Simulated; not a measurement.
# WC (Fm-3m): phonons up a ladder of methods, part 2 of 2

Aim: how much do the phonons of WC (Fm-3m) hang on the functional and the potentials, and what does each cost?

DFT PBEsol, scalar-relativistic, plane waves, PAW (the session's first sound run).

So far. Step 4 (Tight relaxation): The forces vanish by symmetry and the pressure is 0.000 GPa, within the tolerances set. The cell now holds 10.26 Å³/atom.

## Step 5: Phonons at this level, level PBEsol, PAW

Phonons at the base level, against which the other rungs are read.

Input file input.yaml:

```yaml
crystal:
  lattice:
    - [0.0, 2.1726322117, 2.1726322117]
    - [2.1726322117, 0.0, 2.1726322117]
    - [2.1726322117, 2.1726322117, 0.0]
  atoms:
    - { symbol: W, position: [0.0, 0.0, 0.0] }
    - { symbol: C, position: [0.5, 0.5, 0.5] }
kpoints:
  mp_grid: { grid: [16, 16, 16] }
hamiltonian:
  xc: pbesol
scf:
  occupations: { method: methfessel_paxton, width: 0.15 }
output:
  eigenvalues: true
phonons:
  method: dfpt
  qmesh: [2, 2, 2]
  temperatures: { t_max: 1000, t_step: 50 }
  qpath:
    path:
      - [[0.0, 0.0, 0.0], [0.5, 0.0, 0.5], [0.625, 0.25, 0.625]]
      - [[0.375, 0.375, 0.75], [0.0, 0.0, 0.0], [0.5, 0.5, 0.5], [0.5, 0.25, 0.75], [0.5, 0.0, 0.5]]
    npoints: 10
```

Run with:

```bash
> dft run input.yaml --threads 4 --pin off --max-ram 7168MiB --backend cpu --events-out ev --progress --plain --runs-dir out
```

Numbers of over 12 decimals in the logs are rounded to 6 here.

Log:

```text
[...]
Crystal: 2 atoms, lattice volume = 20.511 Å³
Basis set: ecut = 420 eV, 411 PW (Γ), exchange–correlation on 48×48×48 points (8 copies of the dense FFT grid, shifted against one another)
Bands: 13, of which v1, the nominal top of the filled ones, is band 9 counted from 1 (8 counted from 0)
Symmetry: 48 space group operations
k-points: 145 of 4096
[...]
SCF iter   1: F=—  HF=-10502.827463 eV  |F-HF|=—  |Δ(HF+E_count)|=         —  Δρ=6.88e-3  dr2=8.35e-3  ethr=1.77e-3  ⟨swp⟩=5.0  Hψ=20476  notcnv=0  defer=95
[...]
SCF iter   7: F=-10502.825610 eV  HF=-10502.825610 eV  |F-HF|=3.64e-12  |Δ(HF+E_count)|=  2.36e-11  S|Δr|=    0.00e0  Δρ=2.50e-7  dr2=5.65e-12  ethr=1.00e-12  ⟨swp⟩=9.9  Hψ=11853  notcnv=0
SCF 1 converged in 7 iterations: F = -10502.825610 eV  dr2 = 5.65e-12
[...]
SCF iter   3: F=-10502.825610 eV  HF=-10502.825610 eV  |F-HF|=3.64e-12  |Δ(HF+E_count)|=  3.64e-12  S|Δr|=    0.00e0  Δρ=1.88e-7  dr2=5.67e-12  ethr=1.00e-12  ⟨swp⟩=1.3  Hψ=4726  notcnv=0
SCF 2 converged in 3 iterations: F = -10502.825610 eV  dr2 = 5.67e-12
phonons: the bands overlap, so this run is a metal and interpolates without the dipole-dipole term. If the crystal is really an insulator or semiconductor, its LO-TO splitting is missing
NSCF: frozen V_eff on 145 k-points
[...]
DFPT response loops at q = (0, 0, 0) (fractional): preconditioner auto → Kerker (q_TF=auto, 2.670 Å⁻¹) (partly filled bands, converged f_vac=0.000); β = 1.00, the filter's whole step (`scf.mixing.beta` (0.50) is not read by the response loops under this deck's `scf.mixing.preconditioner`; to damp them name `kerker` or `kerker_dos`, under which they read `scf.mixing.beta`, and type it under 1.00, their step now; both keys bind the ground state too); Broyden in place of MSR1
[...]
SCF converged after 7 iterations
[...]
Free energy (F): -10502.825610 eV
[...]
Internal energy: -10502.825172 eV  (E = F + TS)
E sigma→0 (E₀):  -10502.825501 eV
Entropy (-TS):   -0.000438 eV (-0.219 meV/atom)
Fermi energy:    22.342001 eV
[...]
--- Band table (eV; the first three rows and the last of 145) ---
  k-point 0: bands = [... 5 lower, 19.4296, 19.4296, 19.4296, 21.2272, 21.2272, 21.2272, 21.2989, 21.2989, ... 4 higher]
  k-point 1: bands = [... 5 lower, 19.0203, 19.3434, 19.3434, 20.2416, 20.2416, 21.4101, 22.5939, 22.5939, ... 4 higher]
  k-point 2: bands = [... 5 lower, 18.1237, 18.6345, 18.6345, 20.1522, 20.1522, 21.7111, 24.0506, 24.0506, ... 4 higher]
  k-point 144: bands = [... 5 lower, 15.8301, 16.1065, 16.1065, 22.8087, 22.8087, 24.6969, 25.9143, 27.4806, ... 4 higher]
--- Phonons (Γ-DFPT): 2 representative perturbations + reference (Σ response iterations 6) ---
  ASR residual: 1.254e-4 → 0.000e0 eV/Å²; symmetrization residual: 4.006e-8 eV/Å²
  ASR residual per site (eV/Å²): 5.50e-5 1.25e-4
  Γ frequencies (cm⁻¹): 0.00 0.00 0.00 413.03 413.03 413.03
--- Phonons (arbitrary-q DFPT): 3 irreducible q on the 2×2×2 mesh ---
  q = [0.0000, 0.0000, 0.0000] (star 1, of the zone-centre solve; hermiticity 1.13e-8, symmetrization 3.03e-13): -0.00 0.00 0.00 413.03 413.03 413.03
  q = [0.0000, 0.0000, -0.5000] (star 4, 2 solved perturbations on 1098 of 4096 k-point pairs; hermiticity 1.86e-14, symmetrization 6.00e-14): 51.82 51.82 137.48 619.62 619.62 690.03
  q = [0.0000, -0.5000, -0.5000] (star 3, 4 solved perturbations in 1940 linear systems a pass and spin channel, the states on 621 of 4096 k-point pairs; hermiticity 2.41e-7, symmetrization 5.71e-14): -153.87 51.06 51.06 535.98 554.86 554.86
  sum rule: each row above includes the acoustic sum rule's correction from the zone centre's row sums; it moved no ω² by more than (1.69 cm⁻¹)²
  mesh force constants: q→R imaginary residual 5.24e-17; ASR residual 1.254e-4 → 0.000e0 eV/Å²; symmetrization residual 8.882e-15 eV/Å²
  interpolated dispersion: 62 rows × 6 modes
  density of states and harmonic sums: on the 24×24×24 q-mesh, interpolated from the force constants of a 2×2×2 supercell (no non-analytic term)
  largest difference from the sums on the solved wave vectors: F 8.87e-3 eV, S 1.07e-5 and C_V 5.83e-6 eV/K
  zero-point energy: 0.118237 eV/cell   skipped modes (ω ≤ 0): 298, of them read as no rigid motion or as one in doubt: 295 (7.706e-1 modes/cell left out, lowest -153.87 cm⁻¹)   left out of the sums: 1.28e-1 of the cell's modes: C_V's classical limit lies that fraction below 3 k_B per atom; for a crystal, a wire or a layer, F and S can be off by more, and a phonons.interpolated_qmesh denser along its periods is the remedy for the sampling
```

Elapsed: 38 s, on 4 threads of Arm Neoverse V2, shared host; peak memory 1.1 GiB; 2.4 min of CPU time.

This step gave:

| Quantity | Value |
| --- | --- |
| sum-rule residual before enforcement | 1.25e-4 eV/Å² |
| lowest frequency on the path | -153.9 cm⁻¹ |
| point group | m-3m |
| highest frequency on the path or at a solved wavevector | 690.0 cm⁻¹ |
| highest optical mode at the zone centre (no LO-TO term) | 413.0 cm⁻¹ |
| lowest optical zone-centre mode | 413.0 cm⁻¹ |
| lowest mode on the q mesh (acoustic modes at Γ apart) | -153.9 cm⁻¹ |

Patterns of degenerate modes are one choice out of their space. Modes at Γ, with each element's share of the kinetic energy:

| mode | frequency (cm⁻¹) | symmetry | W % | C % |
| --- | --- | --- | --- | --- |
| 1 | 0.0 | acoustic | 94 | 6 |
| 2 | 0.0 | acoustic | 94 | 6 |
| 3 | 0.0 | acoustic | 94 | 6 |
| 4 | 413.0 | T1u | 6 | 94 |
| 5 | 413.0 | T1u | 6 | 94 |
| 6 | 413.0 | T1u | 6 | 94 |

Displacements in mode 6 (413.0 cm⁻¹), the largest set to 1:
```
W1  -0.07  0.00  0.00
C2   1.00  0.00  0.00
```

Interpolated from a 2×2×2 q mesh, rough between the solved points. Phonon branches along the path, in cm⁻¹:

| point | branch 1 | branch 2 | branch 3 | branch 4 | branch 5 | branch 6 |
| --- | --- | --- | --- | --- | --- | --- |
| Γ | 0 | 0 | 0 | 413 | 413 | 413 |
| halfway | 52 | 52 | 54 | 517 | 539 | 539 |
| X | -154 | 51 | 51 | 536 | 555 | 555 |
| halfway | -144 | 55 | 70 | 551 | 562 | 570 |
| U | -118 | 59 | 97 | 577 | 583 | 603 |
| jump to K | -118 | 59 | 97 | 577 | 583 | 603 |
| halfway | 34 | 60 | 114 | 538 | 573 | 585 |
| Γ | 0 | 0 | 0 | 413 | 413 | 413 |
| halfway | 59 | 59 | 109 | 525 | 525 | 566 |
| L | 52 | 52 | 138 | 620 | 620 | 690 |
| halfway | -43 | 20 | 119 | 598 | 605 | 648 |
| W | -91 | -91 | 123 | 590 | 590 | 590 |
| halfway | -135 | -16 | 97 | 561 | 572 | 575 |
| X | -154 | 51 | 51 | 536 | 555 | 555 |

The phonon branches as a text plot (rows in cm⁻¹):

```
    672 |                                      *******
    637 |                  ****               *       ***
    602 |                ********            * **************
    567 |       ************ ****           ***             *****
    532 |    **********         **         **                  **
    497 |   ***                  ***      **
    461 |  **                     ***    **
    426 |***                        ******
    391 |
    356 |
    321 |
    286 |
    250 |
    215 |
    180 |
    145 |                                     ******
    110 |                 ********         ***      **********
     75 |  ****        ******  ******     * **                **
     39 | ***************    ** ******  ****  ********        ***
      4 |**                          ****             *
    -31 |                      *                     ***     *
    -66 |       *           ***                        **  **
   -101 |        *        **                             ***
   -136 |         ********                                  *****
         Γ           X  U|K            Γ         L        W     X
```

Acoustic zeros apart, the lowest mode solved is imaginary, 153.9i cm⁻¹, so the energy falls along it.

## Step 6: Relaxation at the next level

LDA is the simplest rung. It overbinds, so a smaller cell is to be expected. The cell is relaxed at this level first, starting from the base cell; the level goes from PBEsol, PAW to LDA, PAW.

This step: DFT LDA, scalar-relativistic, plane waves, PAW.

input.yaml, the sections that differ from step 5:

```yaml
hamiltonian:
  xc: lda
output:
  forces: true
  stress: true
  eigenvalues: true
relax:
  adjacent_minimum: "off"
  f_tol: 0.001
  max_steps: 60
  cell: { stress_tol: 0.01 }
# crystal, kpoints, scf: as in step 5
# phonons: removed
```

Log:

```text
[...]
Crystal: 2 atoms, lattice volume = 20.511 Å³
Basis set: ecut = 420 eV, 411 PW (Γ)
Bands: 13, of which v1, the nominal top of the filled ones, is band 9 counted from 1 (8 counted from 0)
Symmetry: 48 space group operations
[...]
k-points: 145 of 4096
[...]
k-point 144: bands = [... 5 lower, 15.9524, 16.2814, 16.2814, 23.0074, 23.0074, 24.9278, 26.1988, 27.8489, ... 4 higher]
--- Relaxed structure (5 steps of the walk, 5 accepted, 2 SCFs on fresh bases) ---
[...]
cell:  # Å, volume = 20.1899 Å³
    - [0, 2.161231, 2.161231]
    - [2.161231, 0, 2.161231]
    - [2.161231, 2.161231, 0]
  atoms:
    - { symbol: W, position: [0, 0, 0] }
    - { symbol: C, position: [0.5, 0.5, 0.5] }
[key lines of the parts left out:]
SCF converged after 4 iterations
Free energy (F): -10372.435597 eV
Fermi energy:    22.536636 eV
P = ⅓ Tr σ = -0.0000 GPa (-0.000 kbar)
```

Elapsed: 5.5 s, on 4 threads; peak memory 0.35 GiB; 20 s of CPU time.

Relaxation path:

| step | energy less that of the first step (eV) | largest force component (eV/Å) | pressure (GPa) | volume (Å³) |
| --- | --- | --- | --- | --- |
| 1 | 0.0000 | 0.0000 | -6.19 | 20.51 |
| 2 | -0.0062 | 0.0000 | 2.82 | 20.06 |
| 3 | -0.0070 | 0.0000 | -0.07 | 20.20 |
| 4 | -0.0070 | 0.0000 | 0.00 | 20.19 |
| 5* | -0.0063 | 0.0000 | -0.04 | 20.19 |
| 6 | -0.0063 | 0.0000 | 0.00 | 20.19 |
| 7* | -0.0063 | 0.0000 | 0.00 | 20.19 |

Relaxation steps marked * repeat the geometry before them on a plane-wave basis chosen anew for their cell, so energy and pressure can jump there.

Forces are held to the 48 operations that the run works with; a distortion that breaks them can't arise in this run.

| conventional cell, symmetrised | before | after | change |
| --- | --- | --- | --- |
| a (Å) | 4.345 | 4.322 | -0.5 % |
| b (Å) | 4.345 | 4.322 | -0.5 % |
| c (Å) | 4.345 | 4.322 | -0.5 % |
| volume (Å³/atom) | 10.26 | 10.09 | -1.6 % |

Final coordinates:

```
W C
1.0
     0.00000    2.16123    2.16123
     2.16123    0.00000    2.16123
     2.16123    2.16123    0.00000
W C
1 1
Direct
  0.00000 0.00000 0.00000
  0.50000 0.50000 0.50000
```

Numbers from this step:

- pressure: -8.74e-6 GPa
- volume per atom: 10.09 Å³

The volume is 10.09 Å³/atom, -1.6 % against the base level.

## Step 7: Phonons at this level, level LDA, PAW

Phonons at this level's own cell.

Input file input.yaml:

```yaml
crystal:
  lattice:
    - [0.0, 2.1612309207, 2.1612309207]
    - [2.1612309207, 0.0, 2.1612309207]
    - [2.1612309207, 2.1612309207, 0.0]
  atoms:
    - { symbol: W, position: [0.0, 0.0, 0.0] }
    - { symbol: C, position: [0.5, 0.5, 0.5] }
kpoints:
  mp_grid: { grid: [16, 16, 16] }
hamiltonian:
  xc: lda
scf:
  occupations: { method: methfessel_paxton, width: 0.15 }
output:
  eigenvalues: true
phonons:
  method: dfpt
  qmesh: [2, 2, 2]
  temperatures: { t_max: 1000, t_step: 50 }
  qpath:
    path:
      - [[0.0, 0.0, 0.0], [0.5, 0.0, 0.5], [0.625, 0.25, 0.625]]
      - [[0.375, 0.375, 0.75], [0.0, 0.0, 0.0], [0.5, 0.5, 0.5], [0.5, 0.25, 0.75], [0.5, 0.0, 0.5]]
    npoints: 10
```

Log:

```text
[...]
Crystal: 2 atoms, lattice volume = 20.190 Å³
Basis set: ecut = 420 eV, 411 PW (Γ), exchange–correlation on 48×48×48 points (8 copies of the dense FFT grid, shifted against one another)
Bands: 13, of which v1, the nominal top of the filled ones, is band 9 counted from 1 (8 counted from 0)
Symmetry: 48 space group operations
k-points: 145 of 4096
[...]
k-point 144: bands = [... 5 lower, 15.9524, 16.2814, 16.2814, 23.0074, 23.0074, 24.9278, 26.1988, 27.8489, ... 4 higher]
[...]
ASR residual: 6.339e-5 → 0.000e0 eV/Å²; symmetrization residual: 1.737e-7 eV/Å²
  ASR residual per site (eV/Å²): 6.34e-5 4.31e-5
  Γ frequencies (cm⁻¹): 0.00 0.00 0.00 421.80 421.80 421.80
--- Phonons (arbitrary-q DFPT): 3 irreducible q on the 2×2×2 mesh ---
[...]
interpolated dispersion: 62 rows × 6 modes
[...]
[key lines of the parts left out:]
SCF converged after 7 iterations
Free energy (F): -10372.435598 eV
Fermi energy:    22.536637 eV
```

Elapsed: 38 s, on 4 threads; peak memory 1.1 GiB.

Numbers from this step:

| Property | Result |
| --- | --- |
| sum-rule residual before enforcement | 6.34e-5 eV/Å² |
| lowest frequency on the path | -156.2 cm⁻¹ |
| highest frequency on the path or at a solved wavevector | 700.4 cm⁻¹ |
| highest optical mode at the zone centre (no LO-TO term) | 421.8 cm⁻¹ |
| lowest optical zone-centre mode | 421.8 cm⁻¹ |
| lowest mode on the q mesh (acoustic modes at Γ apart) | -156.2 cm⁻¹ |

The highest optical mode at the zone centre (no LO-TO term) is 421.8 cm⁻¹, +8.8 cm⁻¹ against the base run, at a volume -1.6 % from the base. Acoustic zeros apart, the lowest mode solved is imaginary, 156.2i cm⁻¹, so the energy falls along it.

## Step 8: Results

```yaml
highest_optical_mode_at_the_zone_centre_no_lo_to_term_pbesol_paw: 413 cm⁻¹
highest_optical_mode_at_the_zone_centre_no_lo_to_term_lda_paw: 422 cm⁻¹
```

Across the rungs the highest optical mode at the zone centre (no LO-TO term) spans 413 cm⁻¹ (PBEsol, PAW) to 422 cm⁻¹ (LDA, PAW), a spread of 2.1 % of the base value, while the cell spans 10.09 (LDA, PAW) to 10.26 Å³/atom (PBEsol, PAW). The structure has imaginary modes at every level. The phonon runs cost from 2.4 min (LDA, PAW) to 2.4 min (PBEsol, PAW) of CPU time. With no gap, or one that is small against the smearing, the frequencies hang on the k mesh and the smearing, most of all near Kohn anomalies. Spin-orbit coupling is left out, which can matter for the heavy elements here. These are harmonic frequencies at zero temperature: anharmonic shifts, linewidths and thermal expansion are left out.

[Logs are printed without paths, hosts, clocks, repeated set-up lines and the standing remarks that a program may print on its own settings, such as how far it seeks lower states.]

[Hosts, paths, dates, database ids (printed as entryN), source tags and the programs' standing remarks are cut or masked in the printed files.]
